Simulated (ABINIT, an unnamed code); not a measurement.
BP (P6_3mc), treated twice.

The structure is hexagonal, space group P6_3mc (No. 186). Conventional cell: a = 3.188 Å, b = 3.188 Å, c = 5.290 Å, α = 90.00°, β = 90.00°, γ = 120.00°. Nearest to B lie 4 P at 1.96 to 1.98 Å. P has 4 B at 1.96 to 1.98 Å nearest. Farther neighbours are not listed.

```xyz
4
Lattice="3.1883 0.0000 0.0000 -1.5942 2.7612 0.0000 0.0000 0.0000 5.2901" Properties=species:S:1:pos:R:3 pbc="T T T"
B     1.5942    0.9204    2.6472
B     0.0000    1.8408    0.0022
P     1.5942    0.9204    4.6267
P     0.0000    1.8408    1.9816
```

The cell and positions are those that the Materials Project relaxed with its own functionals (PBE, PBE+U or r2SCAN), kept fixed. This is not the form that BP usually takes at ambient conditions.

The first (ABINIT, G0W0 on LDA, norm-conserving files, 3×3×2 mesh, 51 bands, screening to 114.3 eV, Godby-Needs plasmon pole) moved the gap on the mesh from 0.92 eV to 1.62 eV.

Q: What gap does the second give (ABINIT, G0W0 on LDA, norm-conserving files, 3×3×2 mesh, 51 bands, screening to 114.3 eV, contour deformation)?

1.64 eV, that is +0.02 eV from the first. These two treatments agree here; that need not hold for other pole counts or grids.

In the G0W0 run levels were corrected at 2 k points alone, so a gap called «on the mesh» is the least over those, and an edge elsewhere would be missed.

The 3×3×2 mesh is coarse for this cell, which bears on the long-range parts of exchange and screening.

Measured cost of this study's runs, whether or not they are used above (ABINIT, LDA, BP, 4 atoms, cutoff 34 Ha), all on 1 thread of Intel Xeon 6975P-C (Granite Rapids), shared host:

| run | k-mesh | bands | screening cutoff | frequencies | wall time |
| --- | --- | --- | --- | --- | --- |
| SCF | 6×6×4 | – | – | – | 13 s |
| states at fixed density | 3×3×2 | 123 | – | – | 50 s |
| screening | 3×3×2 | 51 | 4.2 Ha | plasmon pole | 7.6 s |
| G0W0 self-energy | 3×3×2 | 51 | 4.2 Ha | plasmon pole | 4.8 s |
| screening | 3×3×2 | 51 | 4.2 Ha | – | 6.6 s |
| G0W0 self-energy | 3×3×2 | 51 | 4.2 Ha | contour deformation | 3.6 s |

Each time is that of one step. Some steps read the files of earlier runs, which need not all be listed here.

[Paths, hosts, dates, memory and timing lines, banners, echoed tables and standing remarks are left out of the program output.]

[Logs are printed without paths, hosts, clocks, repeated set-up lines and the standing remarks that a program may print on its own settings, such as how far it seeks lower states.]

[Runs of the session that timed out or met a known fault of the program may be left out.]

[Hosts, paths, dates, database ids (printed as entryN), source tags and the programs' standing remarks are cut or masked in the printed files.]

[G0W0 gaps are taken among the corrected bands and points alone; a level outside them can change the order at an edge.]

[Where the unnamed code stands beside ABINIT at settings called matched, ABINIT's density can come from a denser mesh and the files from another edition; pairs whose starting gaps differed by over 0.03 eV were left out, so agreement reads better than it is.]
